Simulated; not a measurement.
# GaN: band edges against volume

How do the gap and the masses of GaN follow its volume? The cell was relaxed beforehand at this level; its volume lies 0.5 % over that of the starting entry.

Program: an electronic-structure code. Level of theory: DFT r2SCAN, scalar-relativistic, plane waves, PAW; PAW set soft_1. Results are calculated unless marked as measured.

This is a report of a sequence of runs, with most program output left out.

The database entry behind the starting cell differs from later determinations by our own check (about 0.3 % short, ideal inner coordinate), so it need not match the best structure at ambient conditions.

**1. Starting point**

It takes space group P6_3mc (No. 186, hexagonal). Conventional cell: a = 3.183 Å, b = 3.183 Å, c = 5.184 Å, α = 90.00°, β = 90.00°, γ = 120.00°. Nearest to Ga lie 4 N at 1.95 Å. N has 4 Ga at 1.95 Å nearest. Farther neighbours and most contacts between anions are not listed.

Coordinates:

```cif
data_structure
_symmetry_space_group_name_H-M 'P6_3mc'
_symmetry_Int_Tables_number 186
_cell_length_a 3.1832
_cell_length_b 3.1832
_cell_length_c 5.1836
_cell_angle_alpha 90.000
_cell_angle_beta 90.000
_cell_angle_gamma 120.000
_cell_volume 45.49
loop_
_atom_site_label
_atom_site_type_symbol
_atom_site_symmetry_multiplicity
_atom_site_Wyckoff_symbol
_atom_site_fract_x
_atom_site_fract_y
_atom_site_fract_z
_atom_site_occupancy
Ga1 Ga 2 b 0.33333 0.66667 0.99911 1
N1 N 2 b 0.33333 0.66667 0.37589 1
```

**2. Tight relaxation**

The runs that follow take small differences, which need a base closer to rest than an ordinary relaxation gives.

input.yaml reads:

```yaml
crystal:
  lattice:
    - [3.1831828241, 0.0, 0.0]
    - [-1.591591412, 2.7567171906, 0.0]
    - [0.0, 0.0, 5.1835525601]
  atoms:
    - { symbol: Ga, position: [0.3333333333, 0.6666666667, -0.000889747] }
    - { symbol: Ga, position: [0.6666666667, 0.3333333333, 0.499110253] }
    - { symbol: "N", position: [0.3333333333, 0.6666666667, 0.375889747] }
    - { symbol: "N", position: [0.6666666667, 0.3333333333, 0.875889747] }
kpoints:
  mp_grid: { grid: [9, 9, 4] }
hamiltonian:
  xc: r2scan
  pseudopotentials: { kind: paw, paw: { folder: soft_1 } }
scf:
  occupations: { method: fixed }
output:
  forces: true
  stress: true
  eigenvalues: true
basis:
  ecutwfc: 600.0
relax:
  adjacent_minimum: "off"
  f_tol: 0.001
  max_steps: 60
  cell: { stress_tol: 0.01 }
```

Run with:

```sh
dft run input.yaml --threads 4 --pin off --max-ram 9216MiB --backend cpu --events-out ev --progress --plain --runs-dir out
```

Run time: 23 s. Hardware: 4 threads of Intel Xeon at 2.50GHz (Skylake/Cascade Lake), shared host; peak memory 0.56 GiB.

Little changed from the start: no atom moved by 0.005 Å and no cell edge by 0.1 %.

A gap read on the k-mesh alone can miss the band edges.

This step gave:

```yaml
free_energy: -8352.7856 eV
pressure: 0.001749 GPa
energy_per_atom: -2088.1964 eV
volume_per_atom: 11.37 Å³/atom
vbm_k: 0, 0, 0
cbm_k: 0, 0, 0
gap_on_the_ground_state_mesh: 2.352 eV
direct_gap_on_the_ground_state_mesh: 2.352 eV
```

**3. Cell, V/V0 = 1**

Only what the input leaves free is relaxed, among it some of the cell's degrees of freedom.

The unstrained member of the series.

input.yaml, as its differences from that of step 2:

```diff
@@ -16,3 +16,3 @@
 scf:
-  occupations: { method: fixed }
+  occupations: { method: gaussian, width: 0.02 }
 output:
@@ -27,2 +27,2 @@
   max_steps: 60
-  cell: { stress_tol: 0.01 }
+  cell: { stress_tol: 0.02, fix: [volume] }
```

It took 26 s on 4 threads; peak memory 0.56 GiB.

Little changed from the start: no atom moved by 0.005 Å and no cell edge by 0.1 %.

The pressure is 0.00 GPa.

**4. Band edges, V/V0 = 1**

The curvature is taken from levels at small steps around each extremum, in 13 directions and at two step lengths.

input.yaml, the sections that differ from step 3:

```yaml
scf:
  occupations: { method: gaussian, width: 0.01 }
  n_extra_bands: 10
output:
  eigenvalues: true
  eigenstates:
    kpoints:
      - [0.0, 0.0, 0.0]
      - [0.004052954, -0.002026477, 0.0]
      - [0.0, 0.003509961, 0.0]
      - [0.0, 0.0, 0.006599904]
      - [0.002865871, 0.001048982, 0.0]
      - [0.002865871, -0.003914853, 0.0]
      - [0.002865871, -0.001432936, 0.004666837]
      - [0.002865871, -0.001432936, -0.004666837]
      [... 98 more points cut here ...]
checkpoint:
  read: start.run
  write: ck
  compress: false
  write_wavefunctions: false
  write_every: 100000
# crystal, kpoints, hamiltonian, basis: as in step 3
# relax: removed
```

It took 17 s on 4 threads; peak memory 0.54 GiB; 51 s of CPU time.

Principal masses from central differences at 0.008 and 0.03 1/Å; none where several bands meet, where no mass tensor could be fitted or where the gap at the point is too small for a parabola. Band extrema:

```
      band  point  k1  k2  k3  valleys in the zone  degeneracy  E - E_VBM (eV)  direct gap there (eV)  m1 (m_e)  m2 (m_e)  m3 (m_e)  DOS mass of one valley (m_e)  conductivity mass (m_e)  non-parabolicity (1/eV)
conduction      Γ   0   0   0                    1           1           2.352                  2.352      0.17     0.188     0.188                         0.182                    0.182                        -
   valence      Γ   0   0   0                    1           2               0                  2.352         -         -         -                             -                        -                        -
```

The gap is 2.352 eV.

**5. Cell, V/V0 = 0.98**

The volume is imposed; shape and ions relax where symmetry leaves them free.

The cell differs from the one that the last finished run ended in (a 3.183 → 3.162 Å, b 3.183 → 3.162 Å, c 5.184 → 5.149 Å).

input.yaml reads:

```yaml
crystal:
  lattice:
    - [3.1618185373, 0.0, 0.0]
    - [-1.5809092686, 2.7382151755, 0.0]
    - [0.0, 0.0, 5.1487625685]
  atoms:
    - { symbol: Ga, position: [0.3333333333, 0.6666666667, -0.000889747] }
    - { symbol: Ga, position: [0.6666666667, 0.3333333333, 0.499110253] }
    - { symbol: "N", position: [0.3333333333, 0.6666666667, 0.375889747] }
    - { symbol: "N", position: [0.6666666667, 0.3333333333, 0.875889747] }
kpoints:
  mp_grid: { grid: [9, 9, 4] }
hamiltonian:
  xc: r2scan
  pseudopotentials: { kind: paw, paw: { folder: soft_1 } }
scf:
  occupations: { method: gaussian, width: 0.02 }
output:
  forces: true
  stress: true
  eigenvalues: true
basis:
  ecutwfc: 600.0
relax:
  adjacent_minimum: "off"
  f_tol: 0.001
  max_steps: 60
  cell: { stress_tol: 0.02, fix: [volume] }
```

The job ended after 31 s (4 threads; peak memory 0.56 GiB).

Little changed from the start: no atom moved by 0.005 Å and no cell edge by 0.1 %.

The pressure is 4.14 GPa.

**6. Band edges, V/V0 = 0.98**

input.yaml reads:

```yaml
crystal:
  lattice:
    - [3.1618681334, 0.0, 0.0]
    - [-1.5809340667, 2.7382581269, 0.0]
    - [0.0, 0.0, 5.1486010461]
  atoms:
    - { symbol: Ga, position: [0.3333333333, 0.6666666667, -0.0008621547] }
    - { symbol: Ga, position: [0.6666666667, 0.3333333333, 0.4991378453] }
    - { symbol: "N", position: [0.3333333333, 0.6666666667, 0.3758621547] }
    - { symbol: "N", position: [0.6666666667, 0.3333333333, 0.8758621547] }
kpoints:
  mp_grid: { grid: [9, 9, 4] }
hamiltonian:
  xc: r2scan
  pseudopotentials: { kind: paw, paw: { folder: soft_1 } }
scf:
  occupations: { method: gaussian, width: 0.01 }
  n_extra_bands: 10
output:
  eigenvalues: true
  eigenstates:
    kpoints:
      - [0.0, 0.0, 0.0]
      - [0.004025816, -0.002012908, 0.0]
      - [0.0, 0.003486459, 0.0]
      - [0.0, 0.0, 0.006555402]
      - [0.002846681, 0.001041958, 0.0]
      - [0.002846681, -0.003888639, 0.0]
      - [0.002846681, -0.001423341, 0.00463537]
      - [0.002846681, -0.001423341, -0.00463537]
      [... 98 more points cut here ...]
basis:
  ecutwfc: 600.0
checkpoint:
  read: start.run
  write: ck
  compress: false
  write_wavefunctions: false
  write_every: 100000
```

Wall time 16 s (4 threads); peak memory 0.53 GiB.

Principal masses from central differences at 0.008 and 0.03 1/Å; none where several bands meet, where no mass tensor could be fitted or where the gap at the point is too small for a parabola. Band extrema:

```
      band  point  k1  k2  k3  valleys in the zone  degeneracy  E - E_VBM (eV)  direct gap there (eV)  m1 (m_e)  m2 (m_e)  m3 (m_e)  DOS mass of one valley (m_e)  conductivity mass (m_e)  non-parabolicity (1/eV)
conduction      Γ   0   0   0                    1           1           2.494                  2.494     0.179     0.198     0.198                         0.191                    0.191                        -
   valence      Γ   0   0   0                    1           2               0                  2.494         -         -         -                             -                        -                        -
```

The gap is 2.494 eV, +141 meV against the first member of the series.

**7. Cell, V/V0 = 1.02**

The cell differs from the one that the last finished run ended in (a 3.162 → 3.204 Å, b 3.162 → 3.204 Å, c 5.149 → 5.218 Å).

input.yaml reads:

```yaml
crystal:
  lattice:
    - [3.2042641194, 0.0, 0.0]
    - [-1.6021320597, 2.7749741279, 0.0]
    - [0.0, 0.0, 5.2178817232]
  atoms:
    - { symbol: Ga, position: [0.3333333333, 0.6666666667, -0.000889747] }
    - { symbol: Ga, position: [0.6666666667, 0.3333333333, 0.499110253] }
    - { symbol: "N", position: [0.3333333333, 0.6666666667, 0.375889747] }
    - { symbol: "N", position: [0.6666666667, 0.3333333333, 0.875889747] }
kpoints:
  mp_grid: { grid: [9, 9, 4] }
hamiltonian:
  xc: r2scan
  pseudopotentials: { kind: paw, paw: { folder: soft_1 } }
scf:
  occupations: { method: gaussian, width: 0.02 }
output:
  forces: true
  stress: true
  eigenvalues: true
basis:
  ecutwfc: 600.0
relax:
  adjacent_minimum: "off"
  f_tol: 0.001
  max_steps: 60
  cell: { stress_tol: 0.02, fix: [volume] }
```

Run time: 29 s. Hardware: 4 threads; peak memory 0.51 GiB; 76 s of CPU time.

Little changed from the start: no atom moved by 0.005 Å and no cell edge by 0.1 %.

The pressure is -3.72 GPa.

**8. Band edges, V/V0 = 1.02**

input.yaml reads:

```yaml
crystal:
  lattice:
    - [3.2041901383, 0.0, 0.0]
    - [-1.6020950692, 2.7749100584, 0.0]
    - [0.0, 0.0, 5.2181226758]
  atoms:
    - { symbol: Ga, position: [0.3333333333, 0.6666666667, -0.0009132086] }
    - { symbol: Ga, position: [0.6666666667, 0.3333333333, 0.4990867914] }
    - { symbol: "N", position: [0.3333333333, 0.6666666667, 0.3759132086] }
    - { symbol: "N", position: [0.6666666667, 0.3333333333, 0.8759132086] }
kpoints:
  mp_grid: { grid: [9, 9, 4] }
hamiltonian:
  xc: r2scan
  pseudopotentials: { kind: paw, paw: { folder: soft_1 } }
scf:
  occupations: { method: gaussian, width: 0.01 }
  n_extra_bands: 10
output:
  eigenvalues: true
  eigenstates:
    kpoints:
      - [0.0, 0.0, 0.0]
      - [0.004079702, -0.002039851, 0.0]
      - [0.0, 0.003533125, 0.0]
      - [0.0, 0.0, 0.00664392]
      - [0.002884785, 0.001055904, 0.0]
      - [0.002884785, -0.003940689, 0.0]
      - [0.002884785, -0.001442392, 0.004697961]
      - [0.002884785, -0.001442392, -0.004697961]
      [... 98 more points cut here ...]
basis:
  ecutwfc: 600.0
checkpoint:
  read: start.run
  write: ck
  compress: false
  write_wavefunctions: false
  write_every: 100000
```

Run time: 15 s. Hardware: 4 threads; peak memory 0.5 GiB.

Principal masses from central differences at 0.008 and 0.03 1/Å; none where several bands meet, where no mass tensor could be fitted or where the gap at the point is too small for a parabola. Band extrema:

```
      band  point  k1  k2  k3  valleys in the zone  degeneracy  E - E_VBM (eV)  direct gap there (eV)  m1 (m_e)  m2 (m_e)  m3 (m_e)  DOS mass of one valley (m_e)  conductivity mass (m_e)  non-parabolicity (1/eV)
conduction      Γ   0   0   0                    1           1           2.214                  2.214     0.162     0.179     0.179                         0.173                    0.173                        -
   valence      Γ   0   0   0                    1           2               0                  2.214         -         -         -                             -                        -                        -
```

The gap is 2.214 eV, -138 meV against the first member of the series.

**9. Cell, V/V0 = 0.96**

The cell differs from the one that the last finished run ended in (a 3.204 → 3.140 Å, b 3.204 → 3.140 Å, c 5.218 → 5.113 Å).

input.yaml reads:

```yaml
crystal:
  lattice:
    - [3.1401615663, 0.0, 0.0]
    - [-1.5700807831, 2.7194596884, 0.0]
    - [0.0, 0.0, 5.1134959647]
  atoms:
    - { symbol: Ga, position: [0.3333333333, 0.6666666667, -0.000889747] }
    - { symbol: Ga, position: [0.6666666667, 0.3333333333, 0.499110253] }
    - { symbol: "N", position: [0.3333333333, 0.6666666667, 0.375889747] }
    - { symbol: "N", position: [0.6666666667, 0.3333333333, 0.875889747] }
kpoints:
  mp_grid: { grid: [9, 9, 4] }
hamiltonian:
  xc: r2scan
  pseudopotentials: { kind: paw, paw: { folder: soft_1 } }
scf:
  occupations: { method: gaussian, width: 0.02 }
output:
  forces: true
  stress: true
  eigenvalues: true
basis:
  ecutwfc: 600.0
relax:
  adjacent_minimum: "off"
  f_tol: 0.001
  max_steps: 60
  cell: { stress_tol: 0.02, fix: [volume] }
```

Run time: 34 s. Hardware: 4 threads; peak memory 0.56 GiB.

Little changed from the start: no atom moved by 0.005 Å and no cell edge by 0.1 %.

The pressure is 8.75 GPa.

**10. Band edges, V/V0 = 0.96**

input.yaml reads:

```yaml
crystal:
  lattice:
    - [3.140104662, 0.0, 0.0]
    - [-1.570052331, 2.7194104078, 0.0]
    - [0.0, 0.0, 5.1136812979]
  atoms:
    - { symbol: Ga, position: [0.3333333333, 0.6666666667, -0.0008291481] }
    - { symbol: Ga, position: [0.6666666667, 0.3333333333, 0.4991708519] }
    - { symbol: "N", position: [0.3333333333, 0.6666666667, 0.3758291481] }
    - { symbol: "N", position: [0.6666666667, 0.3333333333, 0.8758291481] }
kpoints:
  mp_grid: { grid: [9, 9, 4] }
hamiltonian:
  xc: r2scan
  pseudopotentials: { kind: paw, paw: { folder: soft_1 } }
scf:
  occupations: { method: gaussian, width: 0.01 }
  n_extra_bands: 10
output:
  eigenvalues: true
  eigenstates:
    kpoints:
      - [0.0, 0.0, 0.0]
      - [0.003998105, -0.001999053, 0.0]
      - [0.0, 0.003462461, 0.0]
      - [0.0, 0.0, 0.006510941]
      - [0.002827087, 0.001034786, 0.0]
      - [0.002827087, -0.003861873, 0.0]
      - [0.002827087, -0.001413544, 0.004603931]
      - [0.002827087, -0.001413544, -0.004603931]
      [... 98 more points cut here ...]
basis:
  ecutwfc: 600.0
checkpoint:
  read: start.run
  write: ck
  compress: false
  write_wavefunctions: false
  write_every: 100000
```

Run time: 15 s. Hardware: 4 threads; peak memory 0.54 GiB.

Principal masses from central differences at 0.008 and 0.03 1/Å; none where several bands meet, where no mass tensor could be fitted or where the gap at the point is too small for a parabola. Band extrema:

```
      band  point  k1  k2  k3  valleys in the zone  degeneracy  E - E_VBM (eV)  direct gap there (eV)  m1 (m_e)  m2 (m_e)  m3 (m_e)  DOS mass of one valley (m_e)  conductivity mass (m_e)  non-parabolicity (1/eV)
conduction      Γ   0   0   0                    1           1           2.637                  2.637     0.186     0.207     0.207                           0.2                    0.199                        -
   valence      Γ   0   0   0                    1           2               0                  2.637         -         -         -                             -                        -                        -
```

The gap is 2.637 eV, +285 meV against the first member of the series.

**11. Cell, V/V0 = 1.04**

The cell differs from the one that the last finished run ended in (a 3.140 → 3.225 Å, b 3.140 → 3.225 Å, c 5.114 → 5.252 Å).

input.yaml reads:

```yaml
crystal:
  lattice:
    - [3.2250716123, 0.0, 0.0]
    - [-1.6125358061, 2.7929939453, 0.0]
    - [0.0, 0.0, 5.2517650215]
  atoms:
    - { symbol: Ga, position: [0.3333333333, 0.6666666667, -0.000889747] }
    - { symbol: Ga, position: [0.6666666667, 0.3333333333, 0.499110253] }
    - { symbol: "N", position: [0.3333333333, 0.6666666667, 0.375889747] }
    - { symbol: "N", position: [0.6666666667, 0.3333333333, 0.875889747] }
kpoints:
  mp_grid: { grid: [9, 9, 4] }
hamiltonian:
  xc: r2scan
  pseudopotentials: { kind: paw, paw: { folder: soft_1 } }
scf:
  occupations: { method: gaussian, width: 0.02 }
output:
  forces: true
  stress: true
  eigenvalues: true
basis:
  ecutwfc: 600.0
relax:
  adjacent_minimum: "off"
  f_tol: 0.001
  max_steps: 60
  cell: { stress_tol: 0.02, fix: [volume] }
```

Wall time 34 s (4 threads); peak memory 0.49 GiB.

The pressure is -7.07 GPa.

**12. Band edges, V/V0 = 1.04**

input.yaml reads:

```yaml
crystal:
  lattice:
    - [3.2250526764, 0.0, 0.0]
    - [-1.6125263382, 2.7929775463, 0.0]
    - [0.0, 0.0, 5.2518266933]
  atoms:
    - { symbol: Ga, position: [0.3333333333, 0.6666666667, -0.0009455707] }
    - { symbol: Ga, position: [0.6666666667, 0.3333333333, 0.4990544293] }
    - { symbol: "N", position: [0.3333333333, 0.6666666667, 0.3759455707] }
    - { symbol: "N", position: [0.6666666667, 0.3333333333, 0.8759455707] }
kpoints:
  mp_grid: { grid: [9, 9, 4] }
hamiltonian:
  xc: r2scan
  pseudopotentials: { kind: paw, paw: { folder: soft_1 } }
scf:
  occupations: { method: gaussian, width: 0.01 }
  n_extra_bands: 10
output:
  eigenvalues: true
  eigenstates:
    kpoints:
      - [0.0, 0.0, 0.0]
      - [0.004106265, -0.002053132, 0.0]
      - [0.0, 0.003556129, 0.0]
      - [0.0, 0.0, 0.006686833]
      - [0.002903568, 0.001062779, 0.0]
      - [0.002903568, -0.003966347, 0.0]
      - [0.002903568, -0.001451784, 0.004728305]
      - [0.002903568, -0.001451784, -0.004728305]
      [... 98 more points cut here ...]
basis:
  ecutwfc: 600.0
checkpoint:
  read: start.run
  write: ck
  compress: false
  write_wavefunctions: false
  write_every: 100000
```

Elapsed: 16 s, on 4 threads; peak memory 0.5 GiB; 48 s of CPU time.

Principal masses from central differences at 0.008 and 0.03 1/Å; none where several bands meet, where no mass tensor could be fitted or where the gap at the point is too small for a parabola. Band extrema:

```
      band  point  k1  k2  k3  valleys in the zone  degeneracy  E - E_VBM (eV)  direct gap there (eV)  m1 (m_e)  m2 (m_e)  m3 (m_e)  DOS mass of one valley (m_e)  conductivity mass (m_e)  non-parabolicity (1/eV)
conduction      Γ   0   0   0                    1           1           2.079                  2.079     0.154      0.17      0.17                         0.165                    0.164                        -
   valence      Γ   0   0   0                    1           2               0                  2.079         -         -         -                             -                        -                        -
```

The gap is 2.079 eV, -273 meV against the first member of the series.

**13. Cell, V/V0 = 0.94**

The cell differs from the one that the last finished run ended in (a 3.225 → 3.118 Å, b 3.225 → 3.118 Å, c 5.252 → 5.078 Å).

input.yaml reads:

```yaml
crystal:
  lattice:
    - [3.118201676, 0.0, 0.0]
    - [-1.559100838, 2.7004418656, 0.0]
    - [0.0, 0.0, 5.0777360817]
  atoms:
    - { symbol: Ga, position: [0.3333333333, 0.6666666667, -0.000889747] }
    - { symbol: Ga, position: [0.6666666667, 0.3333333333, 0.499110253] }
    - { symbol: "N", position: [0.3333333333, 0.6666666667, 0.375889747] }
    - { symbol: "N", position: [0.6666666667, 0.3333333333, 0.875889747] }
kpoints:
  mp_grid: { grid: [9, 9, 4] }
hamiltonian:
  xc: r2scan
  pseudopotentials: { kind: paw, paw: { folder: soft_1 } }
scf:
  occupations: { method: gaussian, width: 0.02 }
output:
  forces: true
  stress: true
  eigenvalues: true
basis:
  ecutwfc: 600.0
relax:
  adjacent_minimum: "off"
  f_tol: 0.001
  max_steps: 60
  cell: { stress_tol: 0.02, fix: [volume] }
```

The job ended after 37 s (4 threads; peak memory 0.55 GiB; 92 s of CPU time).

The pressure is 13.87 GPa.

(Continued in part 2 of 2.)

[Launcher and loader lines and one remark on files are left out of these logs.]

[Logs are printed without paths, hosts, clocks, repeated set-up lines and the standing remarks that a program may print on its own settings, such as how far it seeks lower states.]

[Hosts, paths, dates, database ids (printed as entryN), source tags and the programs' standing remarks are cut or masked in the printed files.]
